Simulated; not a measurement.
# λ, α²F and ρ(T) of TePd (P6_3/mmc)

The plan: relax TePd (P6_3/mmc), check its phonons, and, if the lattice is stable, compute its Eliashberg function and ρ(T).

Main program and level: unnamed code; DFT PBEsol, scalar-relativistic, plane waves, PAW.

The experiments to compare with:

“PdTe a 4.5K Type II BCS Superconductor” (2014, arxiv:1411.1181) reports for PdTe, by low-temperature heat capacity fit (polycrystalline, solid-state reaction at 750 C): Sommerfeld coefficient γ (normal-state electronic specific heat coefficient) 6.01 mJ/(mol K²).

### 1. Starting point

Symmetry: P6_3/mmc, No. 194, hexagonal system. Conventional cell: a = 4.152 Å, b = 4.152 Å, c = 5.672 Å, α = 90.00°, β = 90.00°, γ = 120.00°. Te has 6 Pd at 2.79 Å nearest. Pd has 6 Te at 2.79 Å and 2 Pd at 2.84 Å nearest. Farther neighbours and most contacts between anions are not listed.

### 2. Relaxing cell and atoms

Lattice constant and positions set the bands and the force constants, so the cell is relaxed first.

Contents of input.yaml:

```yaml
crystal:
  lattice:
    - [4.1521, 0.0, 0.0]
    - [-2.07605, 3.5958240791, 0.0]
    - [0.0, 0.0, 5.6719]
  atoms:
    - { symbol: Te, position: [0.3333333333, 0.6666666667, 0.25] }
    - { symbol: Te, position: [0.6666666667, 0.3333333333, 0.75] }
    - { symbol: Pd, position: [0.0, 0.0, 0.0] }
    - { symbol: Pd, position: [0.0, 0.0, 0.5] }
kpoints:
  mp_grid: { grid: [9, 9, 6] }
hamiltonian:
  xc: pbesol
scf:
  occupations: { method: gaussian, width: 0.1 }
output:
  forces: true
  stress: true
  eigenvalues: true
relax:
  adjacent_minimum: "off"
  f_tol: 0.005
  max_steps: 80
  cell: { stress_tol: 0.05 }
```

Run with:

```bash
dft run input.yaml --threads 8 --pin off --max-ram 16384MiB --backend cpu --events-out ev --progress --plain --runs-dir out
```

Numbers of over 12 decimals in the logs are rounded to 6 here.

Log:

```text
Engine: dft, aarch64-unknown-linux-gnu
Pseudopotentials: kind: paw
Pseudopotential: Te, paw, valence charge 16, recommended cutoff 420 eV (normal), Te.paw
Pseudopotential: Pd, paw, valence charge 18, recommended cutoff 420 eV (normal), Pd.paw
Functional definition: PBEsol
  exchange = pbesol_x
  correlation = pbesol_c
Crystal: 4 atoms, lattice volume = 84.683 Å³
Basis set: ecut = 420 eV, 1645 PW (Γ), exchange–correlation on 60×60×80 points (8 copies of the dense FFT grid, shifted against one another)
Bands: 41, of which v1, the nominal top of the filled ones, is band 34 counted from 1 (33 counted from 0)
Symmetry: 24 space group operations
Space group: P63/mmc (ITA 194), of the structure as read, at distance tolerance 4.4e-5 Å
k-points: 48 of 486
Non-local potential: Te, projectors of the file, l = 0: 2, l = 1: 2, l = 2: 2, l = 3: 2
Non-local potential: Pd, projectors of the file, l = 0: 2, l = 1: 2, l = 2: 2, l = 3: 1
PAW form: soft (Blöchl's): semilocal exchange-correlation on the pseudo side does not see the compensation charge
PAW frozen core: Te, regenerated for the run's functional, and the local potential with it (the file was generated under x = pbe(κ = 0.804, μ = 0.219515), c = pbe(β = 0.066725))
PAW frozen core: Pd, regenerated for the run's functional, and the local potential with it (the file was generated under x = pbe(κ = 0.804, μ = 0.219515), c = pbe(β = 0.066725))
PAW one-centre angular grid: Te, 590 points (default); XC on 64 Gauss nodes
PAW one-centre angular grid: Pd, 590 points (default); XC on 64 Gauss nodes
Initial density: superposition of atomic densities (neutral atoms: chi_scale 0, normalization atom), corrected by the library's trained network
Initial wavefunctions: pseudopotential atomic-orbital guess
Functional: x = pbesol(κ = 0.804, μ = 0.123457), c = pbesol(β = 0.046)
SCF iter   1: F=—  HF=-27617.854226 eV  |F-HF|=—  |Δ(HF+E_count)|=         —  Δρ=8.58e-3  dr2=6.85e-2  ethr=1.77e-3  ⟨swp⟩=6.7  Hψ=7944  notcnv=0  defer=23
preconditioner: auto → LDOS  [metal: Δε(μ)=0.007 eV  Ē_g=8.650 eV  σ=0.100 eV  W_gap=0.04  n_scr=22 (ndim 8)  ℏωp=22.8 eV  f_vac=0.021  D(μ)=2.62/eV (n_scr^D=22)  β→1.0]
SCF iter   2: F=—  HF=-27617.845933 eV  |F-HF|=—  |Δ(HF+E_count)|=   8.29e-3  Δρ=5.58e-3  dr2=1.91e-2  ethr=1.01e-4  ⟨swp⟩=2.0  Hψ=4126  notcnv=0  defer=91
SCF iter   3: F=—  HF=-27617.839462 eV  |F-HF|=—  |Δ(HF+E_count)|=   6.47e-3  Δρ=9.68e-4  dr2=9.34e-4  ethr=2.81e-5  ⟨swp⟩=2.0  Hψ=3425  notcnv=0  defer=91
SCF iter   4: F=—  HF=-27617.839297 eV  |F-HF|=—  |Δ(HF+E_count)|=   1.65e-4  Δρ=1.14e-4  dr2=1.31e-5  ethr=1.37e-6  ⟨swp⟩=2.0  Hψ=2358  notcnv=0  defer=91
SCF iter   5: F=—  HF=-27617.839303 eV  |F-HF|=—  |Δ(HF+E_count)|=   6.62e-6  Δρ=1.85e-5  dr2=3.21e-7  ethr=1.92e-8  ⟨swp⟩=2.2  Hψ=2756  notcnv=0  defer=91
SCF iter   6: F=-27617.839303 eV  HF=-27617.839303 eV  |F-HF|=9.09e-10  |Δ(HF+E_count)|=   7.84e-8  Δρ=2.54e-6  dr2=2.57e-9  ethr=1.47e-10  ⟨swp⟩=10.2  Hψ=8893  notcnv=0
SCF 1 converged in 6 iterations: F = -27617.839303 eV  dr2 = 2.57e-9
  greatest PAW one-centre occupation: 0.999 electrons in one spin orbital (limit 2), on the Pd atom at site 3 (counted from 0), in its partial waves of l = 0
relax step   1: F+E_penalty+E_count = -27617.83930308 eV  Δ(F+E_penalty+E_count) = +0.000e0 eV  max|allowed force component| = 6.072e-18 eV/Å  Δτ_max = 0.0000 Å  P = -0.879 GPa  Ω = 84.683 Å³  (6 SCF iters, dr2 threshold 1.00e-7 eV, accepted)
Crystal: 4 atoms, lattice volume = 82.971 Å³
Basis set: ecut = 420 eV, 1615 PW (Γ), exchange–correlation on 60×60×80 points (8 copies of the dense FFT grid, shifted against one another)
Initial density: handed on by an earlier stage of this run
Initial wavefunctions: those handed on with the density
iter 1 solved again at ethr=7.53e-6 eV; its pass at ethr=3.10e-3 eV (dr2=5.12e-3 eV) is discarded
SCF iter   1: F=—  HF=-27617.840009 eV  |F-HF|=—  |Δ(HF+E_count)|=         —  Δρ=2.23e-3  dr2=5.16e-3  ethr=7.53e-6  ⟨swp⟩=1.6  Hψ=10557  notcnv=0
preconditioner: auto → LDOS  [metal: Δε(μ)=0.006 eV  Ē_g=8.824 eV  σ=0.100 eV  W_gap=0.03  n_scr=22 (ndim 8)  ℏωp=23.1 eV  f_vac=0.016  D(μ)=2.37/eV (n_scr^D=22)  β→1.0]
SCF iter   2: F=—  HF=-27617.839200 eV  |F-HF|=—  |Δ(HF+E_count)|=   8.09e-4  Δρ=9.96e-4  dr2=5.80e-4  ethr=7.53e-6  ⟨swp⟩=2.0  Hψ=2564  notcnv=0
SCF iter   3: F=—  HF=-27617.839073 eV  |F-HF|=—  |Δ(HF+E_count)|=   1.27e-4  Δρ=3.79e-4  dr2=1.12e-4  ethr=8.53e-7  ⟨swp⟩=2.0  Hψ=3589  notcnv=0
SCF iter   4: F=—  HF=-27617.839054 eV  |F-HF|=—  |Δ(HF+E_count)|=   1.90e-5  Δρ=9.00e-5  dr2=7.60e-6  ethr=1.64e-7  ⟨swp⟩=2.1  Hψ=2556  notcnv=0
SCF iter   5: F=-27617.839053 eV  HF=-27617.839053 eV  |F-HF|=8.25e-8  |Δ(HF+E_count)|=   1.40e-6  Δρ=1.08e-5  dr2=8.78e-8  ethr=5.88e-10  ⟨swp⟩=5.1  Hψ=9375  notcnv=0
SCF 2 converged in 5 iterations: F = -27617.839053 eV  dr2 = 8.78e-8
relax step   2: F+E_penalty+E_count = -27617.83905262 eV  Δ(F+E_penalty+E_count) = +2.505e-4 eV  max|allowed force component| = 2.602e-18 eV/Å  Δτ_max = 0.0000 Å  P = +1.482 GPa  Ω = 82.971 Å³  energy of the carried Pulay correction = +4.661e-4 eV  (5 SCF iters, dr2 threshold 4.00e-7 eV, rejected (line search))
Crystal: 4 atoms, lattice volume = 84.070 Å³
iter 1 solved again at ethr=3.37e-6 eV; its pass at ethr=3.10e-3 eV (dr2=2.29e-3 eV) is discarded
SCF iter   1: F=—  HF=-27617.843874 eV  |F-HF|=—  |Δ(HF+E_count)|=         —  Δρ=1.41e-3  dr2=2.47e-3  ethr=3.37e-6  ⟨swp⟩=2.1  Hψ=10149  notcnv=0
preconditioner: auto → LDOS  [metal: Δε(μ)=0.006 eV  Ē_g=8.745 eV  σ=0.100 eV  W_gap=0.03  n_scr=22 (ndim 8)  ℏωp=22.9 eV  f_vac=0.017  D(μ)=2.43/eV (n_scr^D=22)  β→1.0]
SCF iter   2: F=—  HF=-27617.843456 eV  |F-HF|=—  |Δ(HF+E_count)|=   4.17e-4  Δρ=6.07e-4  dr2=2.09e-4  ethr=3.37e-6  ⟨swp⟩=2.0  Hψ=2554  notcnv=0
SCF iter   3: F=—  HF=-27617.843415 eV  |F-HF|=—  |Δ(HF+E_count)|=   4.17e-5  Δρ=2.66e-4  dr2=5.64e-5  ethr=3.08e-7  ⟨swp⟩=2.2  Hψ=3591  notcnv=0
SCF iter   4: F=—  HF=-27617.843409 eV  |F-HF|=—  |Δ(HF+E_count)|=   5.23e-6  Δρ=7.44e-5  dr2=5.34e-6  ethr=8.30e-8  ⟨swp⟩=2.1  Hψ=2518  notcnv=0
SCF iter   5: F=—  HF=-27617.843415 eV  |F-HF|=—  |Δ(HF+E_count)|=   5.51e-6  Δρ=1.04e-5  dr2=9.26e-8  ethr=7.86e-9  ⟨swp⟩=2.0  Hψ=2521  notcnv=0
SCF iter   6: F=—  HF=-27617.843415 eV  |F-HF|=—  |Δ(HF+E_count)|=   1.60e-8  Δρ=1.18e-6  dr2=9.77e-10  ethr=1.36e-10  ⟨swp⟩=3.0  Hψ=3752  notcnv=0
SCF iter   7: F=-27617.843415 eV  HF=-27617.843415 eV  |F-HF|=0.00e0  |Δ(HF+E_count)|=  2.91e-11  Δρ=1.75e-7  dr2=1.96e-11  ethr=1.00e-12  ⟨swp⟩=4.6  Hψ=9049  notcnv=0
SCF 3 converged in 7 iterations: F = -27617.843415 eV  dr2 = 1.96e-11
relax step   3: F+E_penalty+E_count = -27617.84341485 eV  Δ(F+E_penalty+E_count) = -4.112e-3 eV  max|allowed force component| = 2.132e-18 eV/Å  Δτ_max = 0.0000 Å  P = -0.080 GPa  Ω = 84.070 Å³  energy of the carried Pulay correction = +1.636e-4 eV  (7 SCF iters, accepted)
[...]
relax step   4: F+E_penalty+E_count = -27617.84364300 eV  Δ(F+E_penalty+E_count) = -2.281e-4 eV  max|allowed force component| = 9.758e-18 eV/Å  Δτ_max = 0.0000 Å  P = +0.021 GPa  Ω = 83.992 Å³  energy of the carried Pulay correction = +1.830e-4 eV  (4 SCF iters, dr2 threshold 2.11e-7 eV, accepted)
Initial wavefunctions: pseudopotential atomic-orbital guess (no wavefunctions were taken with the density)
iter 1 solved again at ethr=1.90e-8 eV; its pass at ethr=3.10e-3 eV (dr2=1.29e-5 eV) is discarded
SCF iter   1: F=—  HF=-27617.843432 eV  |F-HF|=—  |Δ(HF+E_count)|=         —  Δρ=1.78e-5  dr2=4.82e-8  ethr=1.90e-8  ⟨swp⟩=4.1  Hψ=14053  notcnv=0
preconditioner: auto → LDOS  [metal: Δε(μ)=0.009 eV  Ē_g=8.741 eV  σ=0.100 eV  W_gap=0.05  n_scr=22 (ndim 8)  ℏωp=22.9 eV  f_vac=0.016  D(μ)=2.42/eV (n_scr^D=22)  β→1.0]
SCF iter   2: F=—  HF=-27617.843444 eV  |F-HF|=—  |Δ(HF+E_count)|=   1.26e-5  Δρ=4.17e-6  dr2=6.27e-9  ethr=7.08e-11  ⟨swp⟩=2.0  Hψ=3598  notcnv=0
SCF iter   3: F=—  HF=-27617.843444 eV  |F-HF|=—  |Δ(HF+E_count)|=   4.17e-9  Δρ=1.00e-6  dr2=6.33e-10  ethr=9.21e-12  ⟨swp⟩=2.0  Hψ=3597  notcnv=0
SCF iter   4: F=-27617.843444 eV  HF=-27617.843444 eV  |F-HF|=3.64e-12  |Δ(HF+E_count)|=  2.91e-10  Δρ=1.71e-7  dr2=1.07e-11  ethr=1.00e-12  ⟨swp⟩=4.9  Hψ=10003  notcnv=0
SCF 5 converged in 4 iterations: F = -27617.843444 eV  dr2 = 1.07e-11
relax step   5: F+E_penalty+E_count = -27617.84344435 eV  Δ(F+E_penalty+E_count) = +1.987e-4 eV  max|allowed force component| = 1.055e-17 eV/Å  Δτ_max = 0.0000 Å  P = +0.023 GPa  Ω = 83.992 Å³  stress off target by 2.50e-2 GPa  SCF on the basis re-selected at this cell (its energy is not comparable with the rows above)  (4 SCF iters)
basis re-selected at this cell: Δ(F+E_penalty+E_count) = +1.987e-4 eV, ΔP = +0.002 GPa vs the last step (what re-selecting the basis moved, of the pressure what is left beyond the Pulay correction that the steps carried, after the strain that the cell walked since its last selection, with what the two solves' SCF thresholds leave and, on support functions, any second-order correction that the steps lacked; it is no m [...]
SCF converged after 4 iterations
Free energy (F): -27617.843444 eV
Harris-Foulkes:  -27617.843444 eV  (|F-HF|=3.64e-12)
Internal energy: -27617.831328 eV  (E = F + TS)
E sigma→0 (E₀):  -27617.837386 eV
Entropy (-TS):   -0.012116 eV (-3.029 meV/atom)
Fermi energy:    14.962119 eV
--- Per-component energies (eV) ---
  E_band       = -817.313278
  E_kinetic    = 1394.017425
  E_local      = -6504.377867  (includes V_loc(G=0)·N_el)
  E_nonlocal   = -175.439707
  E_hartree    = 3262.420981
  E_xc         = -583.987988
  E_vxc        = -633.252721  (∫ρ·V_xc dr)
  E_paw        = -16541.457753  (= ΣΔE_a)
  E_vpaw       = -1423.102602  (= ΣTr[D̂ρ^β])
  E_aug_tail   = 0.000054  (compensation charges beyond the density's cutoff)
  E_ewald      = -8470.361151
  E_core_change = 1.354679  (= ΣΔE_core)
  E_smearing   = -0.012116  (= −TS)
  E_closure    = 0.000000  (closes the sum)
  Σ components = -27617.843444   (vs F -27617.843444, Δ=0.00e0)
--- Forces (eV/Å), atoms counted from 1 ---
  atom   1  Te     0.00000000     0.00000000    -0.00000000
  atom   2  Te    -0.00000000    -0.00000000     0.00000000
  atom   3  Pd     0.00000000     0.00000000     0.00000000
  atom   4  Pd     0.00000000     0.00000000     0.00000000
  max |Σ_I F_I| component: 5.78e-19 eV/Å
--- Stress (GPa, compression-positive) ---
        0.021651       0.000000      -0.000000
        0.000000       0.021651      -0.000000
        0.000000      -0.000000       0.024951
  P = ⅓ Tr σ = 0.0228 GPa (0.228 kbar)
--- Band table (eV; the first three rows and the last of 48) ---
  k-point 0: bands = [... 30 lower, 13.8509, 13.8509, 14.8012, 15.5089, 16.7672, 16.7672, 17.2075, 18.3001, ... 3 higher]
  k-point 1: bands = [... 30 lower, 14.3190, 14.3190, 14.3865, 14.8268, 16.6745, 16.6745, 17.6129, 18.8741, ... 3 higher]
  k-point 2: bands = [... 30 lower, 13.6030, 13.6774, 15.1123, 15.1123, 16.3765, 16.3765, 18.4875, 19.6409, ... 3 higher]
  k-point 47: bands = [... 30 lower, 12.6462, 12.6462, 13.0048, 13.0048, 17.1332, 17.1332, 20.3499, 20.3499, ... 3 higher]
--- Relaxed structure (4 steps of the walk, 3 accepted, 1 SCFs on fresh bases) ---
  F+E_penalty+E_count = -27617.84344435 eV   max|allowed force component| = 1.055e-17 eV/Å   (the final SCF, on the basis selected at the relaxed cell)
  cell:  # Å, volume = 83.9916 Å³
    - [4.157709, 0.0, 0]
    - [-2.078854, 3.600682, 0]
    - [0, 0, 5.610440]
  atoms:
    - { symbol: Te, position: [0.333333, 0.666667, 0.250000] }
    - { symbol: Te, position: [0.666667, 0.333333, 0.750000] }
    - { symbol: Pd, position: [0, 0, 0] }
    - { symbol: Pd, position: [0, 0, 0.500000] }
```

Run time: 5.4 s. Hardware: 8 threads of Arm Neoverse V2, shared host; peak memory 0.55 GiB.

The steps of the relaxation:

```csv
step,energy less that of the first step (eV),largest force component (eV/Å),pressure (GPa),volume (Å³)
1,0.0000,0.0000,-0.88,84.68
2,0.0003,0.0000,1.48,82.97
3,-0.0041,0.0000,-0.08,84.07
4,-0.0043,0.0000,0.02,83.99
5*,-0.0041,0.0000,0.02,83.99
```

Relaxation steps marked * repeat the geometry before them on a plane-wave basis chosen anew for their cell, so energy and pressure can jump there. Relaxation step 2 was tried and not accepted.

Forces are held to the 24 operations that the run works with; a distortion that breaks them can't arise in this run.

```csv
"conventional cell, symmetrised",before,after,change
a (Å),4.152,4.158,+0.1 %
b (Å),4.152,4.158,+0.1 %
c (Å),5.672,5.610,-1.1 %
volume (Å³/atom),21.17,21.00,-0.8 %
```

This step gave:

```yaml
pressure: 0.02275 GPa
volume_per_atom: 21.00 Å³
metallic_on_mesh: yes
gap_on_the_k_mesh: 0 eV
```

The largest force is now zero by symmetry and the largest stress component 0.025 GPa.

### 3. Relaxing tightly for phonons

No force is left; the cell is relaxed once more with another smearing and tight thresholds.

Contents of input.yaml:

```yaml
crystal:
  lattice:
    - [4.1577088937, 0.0, 0.0]
    - [-2.0788544468, 3.6006815235, 0.0]
    - [0.0, 0.0, 5.6104398957]
  atoms:
    - { symbol: Te, position: [0.3333333333, 0.6666666667, 0.25] }
    - { symbol: Te, position: [0.6666666667, 0.3333333333, 0.75] }
    - { symbol: Pd, position: [0.0, 0.0, 0.0] }
    - { symbol: Pd, position: [0.0, 0.0, 0.5] }
kpoints:
  mp_grid: { grid: [9, 9, 6] }
hamiltonian:
  xc: pbesol
scf:
  occupations: { method: methfessel_paxton, width: 0.2 }
output:
  forces: true
  stress: true
  eigenvalues: true
relax:
  adjacent_minimum: "off"
  f_tol: 0.001
  max_steps: 60
  cell: { stress_tol: 0.01 }
```

Log:

```text
[the first part of the log is left out]
  E_aug_tail   = 0.000053  (compensation charges beyond the density's cutoff)
  E_ewald      = -8470.093595
  E_core_change = 1.354679  (= ΣΔE_core)
  E_smearing   = -0.002818  (= −TS)
  E_closure    = -0.000000  (closes the sum)
  Σ components = -27617.839122   (vs F -27617.839122, Δ=0.00e0)
[...]
--- Stress (GPa, compression-positive) ---
        0.000413       0.000000      -0.000000
       -0.000000       0.000413      -0.000000
       -0.000000      -0.000000       0.000092
  P = ⅓ Tr σ = 0.0003 GPa (0.003 kbar)
--- Band table (eV; the first three rows and the last of 48) ---
[...]
--- Relaxed structure (3 steps of the walk, 3 accepted, 1 SCFs on fresh bases) ---
[...]
cell:  # Å, volume = 84.0033 Å³
    - [4.157352, -2.8865007620928875e-11, 0]
    - [-2.078676, 3.600372, 0]
    - [0, 0, 5.612190]
  atoms:
    - { symbol: Te, position: [0.333333, 0.666667, 0.25] }
    - { symbol: Te, position: [0.666667, 0.333333, 0.75] }
    - { symbol: Pd, position: [0, 0, 0] }
    - { symbol: Pd, position: [0, 0, 0.5] }
```

Wall time 4 s (8 threads); peak memory 0.56 GiB; 28 s of CPU time.

Little changed from the start: no atom moved by 0.005 Å and no cell edge by 0.1 %.

This step gave:

| Property | Result |
| --- | --- |
| pressure | 3.06e-4 GPa |

The largest force is now zero by symmetry and the largest stress component 4.1e-4 GPa, small enough for phonons.

(Part 1 of 5 ends here.)

[Logs are printed without paths, hosts, clocks, repeated set-up lines and the standing remarks that a program may print on its own settings, such as how far it seeks lower states.]

[Hosts, paths, dates, database ids (printed as entryN), source tags and the programs' standing remarks are cut or masked in the printed files.]
